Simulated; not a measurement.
**EuS: parallel and opposed starts**

A self-consistent run ends on one state, which hangs on the start. Several orders of EuS are therefore started and their energies compared.

Calculated with an electronic-structure code; PBEsol with U = 6 eV on Eu f; plane-wave spin-polarised DFT, collinear, default PAW files, self-consistent single point.

The database entry behind the starting cell differs from later determinations by our own check (0.1 to 0.3 % short, probably kX units), so it need not match the best structure at ambient conditions.

### 1. Set-up

Symmetry: Fm-3m, No. 225, cubic system. The conventional cell has a = 5.957 Å, b = 5.957 Å, c = 5.957 Å, α = 90.00°, β = 90.00°, γ = 90.00°. Eu has 6 S at 2.98 Å nearest. Nearest to S lie 6 Eu at 2.98 Å. Farther neighbours and most contacts between anions are not listed.

### 2. Run 1 (ferro +)

The first start has every moment pointing the same way.

File input.yaml:

```yaml
crystal:
  lattice:
    - [0.0, 2.9785, 2.9785]
    - [2.9785, 0.0, 2.9785]
    - [2.9785, 2.9785, 0.0]
  atoms:
    - { symbol: Eu, position: [0.0, 0.0, 0.0], spin: 7.0 }
    - { symbol: S, position: [0.5, 0.5, 0.5] }
magnetization:
  spin_polarized: true
kpoints:
  mp_grid: { grid: [8, 8, 8] }
hamiltonian:
  xc: pbesol
  hubbard: { sites: [{ species: Eu, l: f, u_eff: 6.0 }] }
scf:
  occupations: { method: fermi_dirac, width: 0.05 }
  lower_state_search: "off"
checkpoint:
  write: ground.run
  compress: false
  write_wavefunctions: false
  write_every: 100000
```

The run is started by

```console
$ dft run input.yaml --threads 2 --pin off --max-ram 5120MiB --backend cpu --events-out ev --progress --plain --runs-dir out
```

Numbers of over 12 decimals in the logs are rounded to 6 here.

Log:

```text
Eu: projections on atomic orbitals take those of the free atom [Kr 4d10] 4f7 5s2 5p6 5d0 6s2, of charge +0.00 (hamiltonian.pseudopotentials.projection_atoms); the dataset's partial waves leave at most 1.0e-3 of an orbital's norm unspanned inside its sphere
S: projections on atomic orbitals take those of the free atom [Ne] 3s2 3p4, of charge +0.00 (hamiltonian.pseudopotentials.projection_atoms); the dataset's partial waves leave at most 1.6e-7 of an orbital's norm unspanned inside its sphere
Engine: dft, aarch64-unknown-linux-gnu
Pseudopotentials: kind: paw
Pseudopotential: Eu, paw, valence charge 17, recommended cutoff 420 eV (normal), Eu.paw
Pseudopotential: S, paw, valence charge 6, recommended cutoff 420 eV (normal), S.paw
Functional definition: PBEsol
  exchange = pbesol_x
  correlation = pbesol_c
Crystal: 2 atoms, lattice volume = 52.847 Å³
Basis set: ecut = 420 eV, 1037 PW (Γ)
Bands: 19, of which v1, the nominal top of the filled ones, is band 12 counted from 1 (11 counted from 0)
Symmetry: 48 space group operations
Space group: Fm-3m (ITA 225), of the structure as read, at distance tolerance 3.8e-5 Å
Magnetic group: BNS 225.116 (UNI 1618), of the structure as read, at distance tolerance 3.8e-5 Å
k-points: 29 of 512
Non-local potential: Eu, projectors of the file, l = 0: 3, l = 1: 2, l = 2: 2, l = 3: 3
Non-local potential: S, projectors of the file, l = 0: 2, l = 1: 2, l = 2: 2
PAW form: soft (Blöchl's): semilocal exchange-correlation on the pseudo side does not see the compensation charge
PAW frozen core: Eu, regenerated for the run's functional, and the local potential with it (the file was generated under x = pbe(κ = 0.804, μ = 0.219515), c = pbe(β = 0.066725))
PAW frozen core: S, regenerated for the run's functional, and the local potential with it (the file was generated under x = pbe(κ = 0.804, μ = 0.219515), c = pbe(β = 0.066725))
PAW one-centre angular grid: Eu, 590 points (default); XC on 64 Gauss nodes
PAW one-centre angular grid: S, 110 points (default); XC on 64 Gauss nodes
Initial density: superposition of atomic densities (chi_scale 0.1, normalization cell)
Starting moments: Σ|m| = 7 μB on 1 of 2 sites
Initial wavefunctions: pseudopotential atomic-orbital guess
Functional: x = pbesol(κ = 0.804, μ = 0.123457), c = pbesol(β = 0.046)
SCF iter   1: F=—  HF=-9551.596177 eV  |F-HF|=—  |Δ(HF+E_count)|=         —  Δρ=2.82e-1 (↑2.82e-1 ↓2.13e-1)  dr2=2.74e0  dr2_m=2.95e1  M=7.000 μB ∫|m|=7.277 μB  β_m=1.00  ethr=3.10e-3  ⟨swp⟩=5.8  Hψ=5315  notcnv=0
preconditioner: auto → none  [insulator: Δε(μ)=1.383 eV  Ē_g=13.167 eV  σ=0.050 eV  W_gap=1.00  n_scr=14 (ndim 8)  ℏωp=23.4 eV  f_vac=0.000  D(μ)=0.00/eV (n_scr^D=0)  ε∞_Penn≈4.2]
SCF iter   2: F=—  HF=-9544.266116 eV  |F-HF|=—  |Δ(HF+E_count)|=    7.33e0  Δρ=3.59e-2 (↑3.59e-2 ↓2.28e-2)  dr2=2.56e-1  dr2_m=3.67e-1  M=7.000 μB ∫|m|=7.189 μB  β_m=1.00  ethr=3.10e-3  ⟨swp⟩=3.4  Hψ=3174  notcnv=0  defer=100
SCF iter   3: F=—  HF=-9547.625905 eV  |F-HF|=—  |Δ(HF+E_count)|=    3.36e0  Δρ=1.07e-2 (↑1.07e-2 ↓5.33e-3)  dr2=6.65e-2  dr2_m=1.03e-2  M=7.000 μB ∫|m|=7.168 μB  β_m=1.00  ethr=1.11e-3  ⟨swp⟩=3.9  Hψ=2340  notcnv=0  defer=100
SCF iter   4: F=—  HF=-9550.726609 eV  |F-HF|=—  |Δ(HF+E_count)|=    3.10e0  Δρ=5.20e-3 (↑4.74e-3 ↓5.20e-3)  dr2=1.26e-2  dr2_m=6.84e-3  M=7.000 μB ∫|m|=7.155 μB  β_m=0.30  ethr=2.89e-4  ⟨swp⟩=3.4  Hψ=2406  notcnv=0  defer=100
Mixer restart at iter 4: flushing history
spin-set hold released at iteration 4 (site moments contracting): the magnetisation degrees of freedom join the quasi-Newton model from the next iteration; the mixer history was flushed
SCF iter   5: F=—  HF=-9552.138770 eV  |F-HF|=—  |Δ(HF+E_count)|=    1.41e0  Δρ=6.29e-3 (↑3.89e-3 ↓6.29e-3)  dr2=1.19e-2  dr2_m=8.62e-3  M=7.000 μB ∫|m|=7.149 μB  β_m=0.64  ethr=5.47e-5  ⟨swp⟩=2.8  Hψ=2213  notcnv=0  defer=100
SCF iter   6: F=—  HF=-9553.439610 eV  |F-HF|=—  |Δ(HF+E_count)|=    1.30e0  Δρ=9.23e-3 (↑9.23e-3 ↓8.64e-4)  dr2=3.35e-2  dr2_m=1.18e-2  M=7.000 μB ∫|m|=7.136 μB  β_m=0.54  ethr=5.16e-5  ⟨swp⟩=4.6  Hψ=3250  notcnv=0  defer=99
SCF iter   7: F=—  HF=-9553.426569 eV  |F-HF|=—  |Δ(HF+E_count)|=   1.30e-2  Δρ=1.75e-3 (↑1.24e-3 ↓1.75e-3)  dr2=5.55e-4  dr2_m=1.00e-3  M=7.000 μB ∫|m|=7.142 μB  β_m=0.60  ethr=5.16e-5  ⟨swp⟩=3.4  Hψ=2640  notcnv=0  defer=100
SCF iter   8: F=—  HF=-9553.428371 eV  |F-HF|=—  |Δ(HF+E_count)|=   1.80e-3  Δρ=7.09e-4 (↑7.09e-4 ↓6.79e-4)  dr2=2.22e-4  dr2_m=2.07e-4  M=7.000 μB ∫|m|=7.141 μB  β_m=0.60  ethr=2.41e-6  ⟨swp⟩=2.4  Hψ=2014  notcnv=0  defer=98
SCF iter   9: F=—  HF=-9553.428456 eV  |F-HF|=—  |Δ(HF+E_count)|=   8.57e-5  Δρ=2.43e-4 (↑1.78e-4 ↓2.43e-4)  dr2=3.35e-5  dr2_m=1.77e-5  M=7.000 μB ∫|m|=7.142 μB  β_m=0.56  ethr=9.63e-7  ⟨swp⟩=2.1  Hψ=1571  notcnv=0  defer=98
SCF iter  10: F=—  HF=-9553.428457 eV  |F-HF|=—  |Δ(HF+E_count)|=   7.79e-7  Δρ=5.17e-5 (↑3.28e-5 ↓5.17e-5)  dr2=1.11e-7  dr2_m=8.38e-7  M=7.000 μB ∫|m|=7.142 μB  β_m=0.70  ethr=1.46e-7  ⟨swp⟩=2.4  Hψ=1682  notcnv=0  defer=96
SCF iter  11: F=-9553.428458 eV  HF=-9553.428458 eV  |F-HF|=4.37e-9  |Δ(HF+E_count)|=   5.10e-7  Δρ=2.95e-6 (↑2.72e-6 ↓2.95e-6)  dr2=1.35e-9  dr2_m=2.54e-9  M=7.000 μB ∫|m|=7.142 μB  ethr=4.35e-10  ⟨swp⟩=8.1  Hψ=5436  notcnv=0
SCF 1 converged in 11 iterations: F = -9553.428458 eV  dr2 = 1.35e-9
  greatest PAW one-centre occupation: 1.000 electrons in one spin orbital (limit 2), on the Eu atom at site 0 (counted from 0), in its partial waves of l = 0
SCF converged after 11 iterations
Magnetization: 7.0000 μB (15.0000 up, 8.0000 down)
Absolute magnetization: 7.1419 μB (∫|ρ↑−ρ↓|, with the PAW one-centre terms)
Spin contamination: 0.0095 ħ² per cell (⟨S²⟩ above its minimum at these occupations)
Per-site moments (μB) at R_I (Å): [(6.859587, 1.22863125), (-0.067164, 1.22863125)]
Free energy (F): -9553.428458 eV
Harris-Foulkes:  -9553.428458 eV  (|F-HF|=4.37e-9)
Internal energy: -9553.428444 eV  (E = F + TS)
E sigma→0 (E₀):  -9553.428451 eV
Entropy (-TS):   -0.000014 eV (-0.007 meV/atom)
Fermi energy:    9.139883 eV
--- Per-component energies (eV) ---
  E_band       = -21.225220
  E_kinetic    = 457.866888
  E_local      = -2166.888264  (includes V_loc(G=0)·N_el)
  E_nonlocal   = 511.175078
  E_hartree    = 860.718105
  E_xc         = -271.978590
  E_vxc        = -289.679794  (∫ρ·V_xc dr)
  E_hubbard    = 0.137296  (on-site DFT+U / exact-exchange correction)
  E_vhub       = -20.668473  (the Hubbard potential's part of the band-sum identity)
  E_paw        = -6875.463055  (= ΣΔE_a)
  E_vpaw       = -234.467646  (= ΣTr[D̂ρ^β])
  E_aug_tail   = 0.000001  (compensation charges beyond the density's cutoff)
  E_ewald      = -2069.644683
  E_core_change = 0.648780  (= ΣΔE_core)
  E_smearing   = -0.000014  (= −TS)
  E_closure    = 0.000000  (closes the sum)
  Σ components = -9553.428458   (vs F -9553.428458, Δ=0.00e0)
Occupation matrices written to <dir>
```

Wall time 2.7 s (2 threads of Arm Neoverse V2, shared host); peak memory 0.34 GiB; 4.8 s of CPU time.

In the SCF lines HF is the Harris–Foulkes energy and dr2 the Hartree energy of the density residual, in eV; the loop may stop once dr2 is under the threshold and the program's other checks hold. Hψ counts applications of the Hamiltonian.

Site moment by atom:

| atom | site moment (μB) |
| --- | --- |
| Eu1 | 6.86 |
| S2 | -0.07 |

The run ends ferromagnetic, with moments up to 6.86 μB.

### 3. Order 2, typed as antiferro q=(0,1/2,1/2) +−

Wavevectors q are in fractions of the reciprocal vectors of the first cell as typed.

Now an order with opposed moments, at the same cutoff and smearing.

The cell is doubled to 4 atoms to hold this order.

input.yaml, the sections that differ from step 2:

```yaml
crystal:
  lattice:
    - [0.0, 2.9785, 2.9785]
    - [5.957, 0.0, 5.957]
    - [5.957, 2.9785, 2.9785]
  atoms:
    - { symbol: Eu, position: [0.0, 0.0, 0.0], spin: 7.0 }
    - { symbol: Eu, position: [0.0, 0.5, 0.0], spin: -7.0 }
    - { symbol: S, position: [0.5, 0.0, 0.5] }
    - { symbol: S, position: [0.5, 0.5, 0.5] }
kpoints:
  mp_grid: { grid: [8, 4, 8] }
# magnetization, hamiltonian, scf, checkpoint: as in step 2
```

Log:

```text
basis.fft_grid_basis auto: the FFT boxes are laid along the combinations [[1, 0, 0], [0, 1, -1], [-1, 0, 1]] of the cell's own vectors, 4.212, 4.212 and 5.957 Å long. The dense box has 30×30×40 points. Along the cell's own vectors, as sized, it would have 30×60×50, 2.50 times as many. basis.fft_grid_basis: typed keeps the cell's own vectors: state it where this run's energies or levels are differenced outside the engine with another run's, or held beside a run that keeps those vectors.
[...]
Crystal: 4 atoms, lattice volume = 105.695 Å³
Basis set: ecut = 420 eV, 2071 PW (Γ), FFT grids on a1, a2−a3, −a1+a3
Bands: 36, of which v1, the nominal top of the filled ones, is band 23 counted from 1 (22 counted from 0)
Symmetry: 16 space group operations
[...]
k-points: 39 of 256
[...]
Starting moments: Σ|m| = 14 μB on 2 of 4 sites
Starting magnetic order: antiferromagnet; a translation exchanges its spin sublattices: spin-degenerate at every k-point
[...]
SCF iter   1: F=—  HF=-19103.386308 eV  |F-HF|=—  |Δ(HF+E_count)|=         —  Δρ=2.50e-1 (↑2.50e-1 ↓2.50e-1)  dr2=5.52e0  dr2_m=5.92e1  M=0.000 μB ∫|m|=14.345 μB  β_m=1.00  ethr=3.10e-3  ⟨swp⟩=6.0  Hψ=5800  notcnv=0  defer=10
[...]
spin=Collinear: Resta preconditioning applied to the charge; magnetization (m = ρ↑ − ρ↓) channel mixes plain (no charge-response kernel on spin).
SCF iter   2: F=—  HF=-19090.140292 eV  |F-HF|=—  |Δ(HF+E_count)|=    1.32e1  Δρ=3.67e-2 (↑3.67e-2 ↓3.67e-2)  dr2=1.41e0  dr2_m=9.85e-1  M=0.000 μB ∫|m|=14.184 μB  β_m=1.00  ethr=3.10e-3  ⟨swp⟩=3.4  Hψ=4021  notcnv=0  defer=250
[...]
SCF iter  12: F=-19106.841034 eV  HF=-19106.841034 eV  |F-HF|=7.03e-9  |Δ(HF+E_count)|=   1.61e-8  Δρ=1.54e-6 (↑1.54e-6 ↓1.54e-6)  dr2=5.99e-9  dr2_m=6.60e-10  M=0.000 μB ∫|m|=14.097 μB  ethr=2.17e-10  ⟨swp⟩=16.5  Hψ=8572  notcnv=0
SCF 1 converged in 12 iterations: F = -19106.841034 eV  dr2 = 5.99e-9
[...]
SCF converged after 12 iterations
Magnetization: 0.0000 μB (23.0000 up, 23.0000 down)
Absolute magnetization: 14.0965 μB (∫|ρ↑−ρ↓|, with the PAW one-centre terms)
[...]
Per-site moments (μB) at R_I (Å): [(6.853707, 1.228631), (-6.853707, 1.22863125), (0.023577, 1.22863125), (-0.023577, 1.228631)]
Free energy (F): -19106.841034 eV
[...]
Internal energy: -19106.841033 eV  (E = F + TS)
E sigma→0 (E₀):  -19106.841033 eV
Entropy (-TS):   -0.000001 eV (-0.000 meV/atom)
Fermi energy:    9.147325 eV
[...]
Occupation matrices written to <dir>
```

Run time: 6.5 s. Hardware: 2 threads; peak memory 0.55 GiB; 12 s of CPU time.

Site moment by atom:

| atom | site moment (μB) |
| --- | --- |
| Eu1 | 6.85 |
| Eu2 | -6.85 |
| S3 | 0.02 |
| S4 | -0.02 |

The run ends antiferromagnetic, with moments up to 6.85 μB, 3.97 meV an atom above the first run in free energy.

### 4. Order 3, typed as antiferro q=(0,0,1/2) +−

A self-consistent run from these starting moments shows which magnetic state they lead to.

The cell is doubled to 4 atoms to hold this order.

This run holds the same structure in another cell (b 8.424 → 4.212 Å, c 7.296 → 8.424 Å, α 30.0 → 60.0°, β 54.7 → 60.0°).

input.yaml, the sections that differ from step 3:

```yaml
crystal:
  lattice:
    - [0.0, 2.9785, 2.9785]
    - [2.9785, 0.0, 2.9785]
    - [5.957, 5.957, 0.0]
  atoms:
    - { symbol: Eu, position: [0.0, 0.0, 0.0], spin: 7.0 }
    - { symbol: Eu, position: [0.0, 0.0, 0.5], spin: -7.0 }
    - { symbol: S, position: [0.5, 0.5, 0.25] }
    - { symbol: S, position: [0.5, 0.5, 0.75] }
kpoints:
  mp_grid: { grid: [8, 8, 4] }
# magnetization, hamiltonian, scf, checkpoint: as in step 3
```

Log:

```text
[...]
Crystal: 4 atoms, lattice volume = 105.695 Å³
Basis set: ecut = 420 eV, 2093 PW (Γ)
Bands: 36, of which v1, the nominal top of the filled ones, is band 23 counted from 1 (22 counted from 0)
Symmetry: 12 space group operations
[...]
k-points: 35 of 256
[...]
Starting moments: Σ|m| = 14 μB on 2 of 4 sites
[...]
Per-site moments (μB) at R_I (Å): [(6.861026, 1.228631), (-6.861026, 1.22863125), (2.297141366864731e-17, 1.22863125), (-4.61308843764646e-17, 1.228631)]
Free energy (F): -19106.847431 eV
[...]
Internal energy: -19106.847430 eV  (E = F + TS)
E sigma→0 (E₀):  -19106.847430 eV
Entropy (-TS):   -0.000000 eV (-0.000 meV/atom)
Fermi energy:    9.106215 eV
[...]
Occupation matrices written to <dir>
[key lines of the parts left out:]
SCF converged after 12 iterations
Magnetization: 0.0000 μB (23.0000 up, 23.0000 down)
```

It took 6.3 s on 2 threads; peak memory 0.55 GiB.

Site moment by atom:

| atom | site moment (μB) |
| --- | --- |
| Eu1 | 6.86 |
| Eu2 | -6.86 |
| S3 | 0.00 |
| S4 | 0.00 |

The run ends antiferromagnetic, with moments up to 6.86 μB, 2.37 meV an atom above the first run in free energy.

### 5. The states side by side

Lowest of the starts tried; no proof of the ground state. Ranking, by row:

| typed order | final state | order kept | energy over the lowest (meV an atom) | energy (meV a magnetic atom) | largest moment (μB) | net moment (μB a cell) | atoms |
| --- | --- | --- | --- | --- | --- | --- | --- |
| ferro + | ferromagnetic | yes | 0 | 0 | 6.86 | 7 | 2 |
| antiferro q=(0,0,1/2) +- | antiferromagnetic | yes | 2.371 | 4.742 | 6.861 | 0 | 4 |
| antiferro q=(0,1/2,1/2) +- | antiferromagnetic | yes | 3.97 | 7.941 | 6.854 | 0 | 4 |

### 6. Check by the couplings

Couplings from a run on the lowest state (constrained moments), the nearest shells, then any above a tenth of the largest J:

| pair | distance (Å) | mean J (meV) | range within the shell (meV) |
| --- | --- | --- | --- |
| Eu–Eu | 4.21 | 0.535 | 0 |
| Eu–Eu | 5.96 | -0.116 | 0 |
| Eu–Eu | 7.30 | 0.00246 | 0 |
| Eu–Eu | 8.42 | 0.00740 | 0 |
| Eu–Eu | 9.42 | 0.00122 | 0 |
| Eu–Eu | 10.32 | 5.0e-5 | 0 |

With E = −Σ J e·e over ordered pairs, summed pair by pair out to 11.14 Å, the orders cost (meV a magnetic atom):

| typed order | self-consistent | from the couplings |
| --- | --- | --- |
| ferro + | 0.0 | 0.0 |
| antiferro q=(0,0,1/2) +- | 4.7 | 5.1 |
| antiferro q=(0,1/2,1/2) +- | 7.9 | 8.7 |

### 7. Outcome

- lowest state found: ferromagnetic (typed ferro +)
- largest site moment in that state: 6.86 μB
- net moment a cell in that state: 7 μB
- next state: antiferromagnetic, 4.74 meV a magnetic atom higher

In words: Of the runs that finished, the ferromagnetic state from the start «ferro +» lies lowest, with moments up to 6.86 μB, 4.7 meV a magnetic atom below the next, an antiferromagnetic state. The moments on Eu change by no more than 1 % between the orders, so they keep their size. The couplings rank the orders as the self-consistent runs do; the largest miss is 0.745 meV, on an order at 7.94 meV.

To bear in mind: Only 3 distinct end states were reached, which is no proof of the ground state: further patterns and wavevectors are not in the ranking. The cell is a database entry; whether it is the phase that this substance takes at low temperature was not checked, so the results belong to this structure alone. The program's own search for lower states was off in the run that this rests on. The 4f shell is half filled, so it carries no orbital moment to first order.

[Logs and program files are shortened in this print: banners, set-up blocks, solver, clock and traceback lines can be left out without a mark of their own.]

[Logs are printed without paths, hosts, clocks, repeated set-up lines and the standing remarks that a program may print on its own settings, such as how far it seeks lower states.]

[Hosts, paths, dates, database ids (printed as entryN), source tags and the programs' standing remarks are cut or masked in the printed files.]

[Where a cell is said to come from a database of computed structures, the database is the Materials Project.]
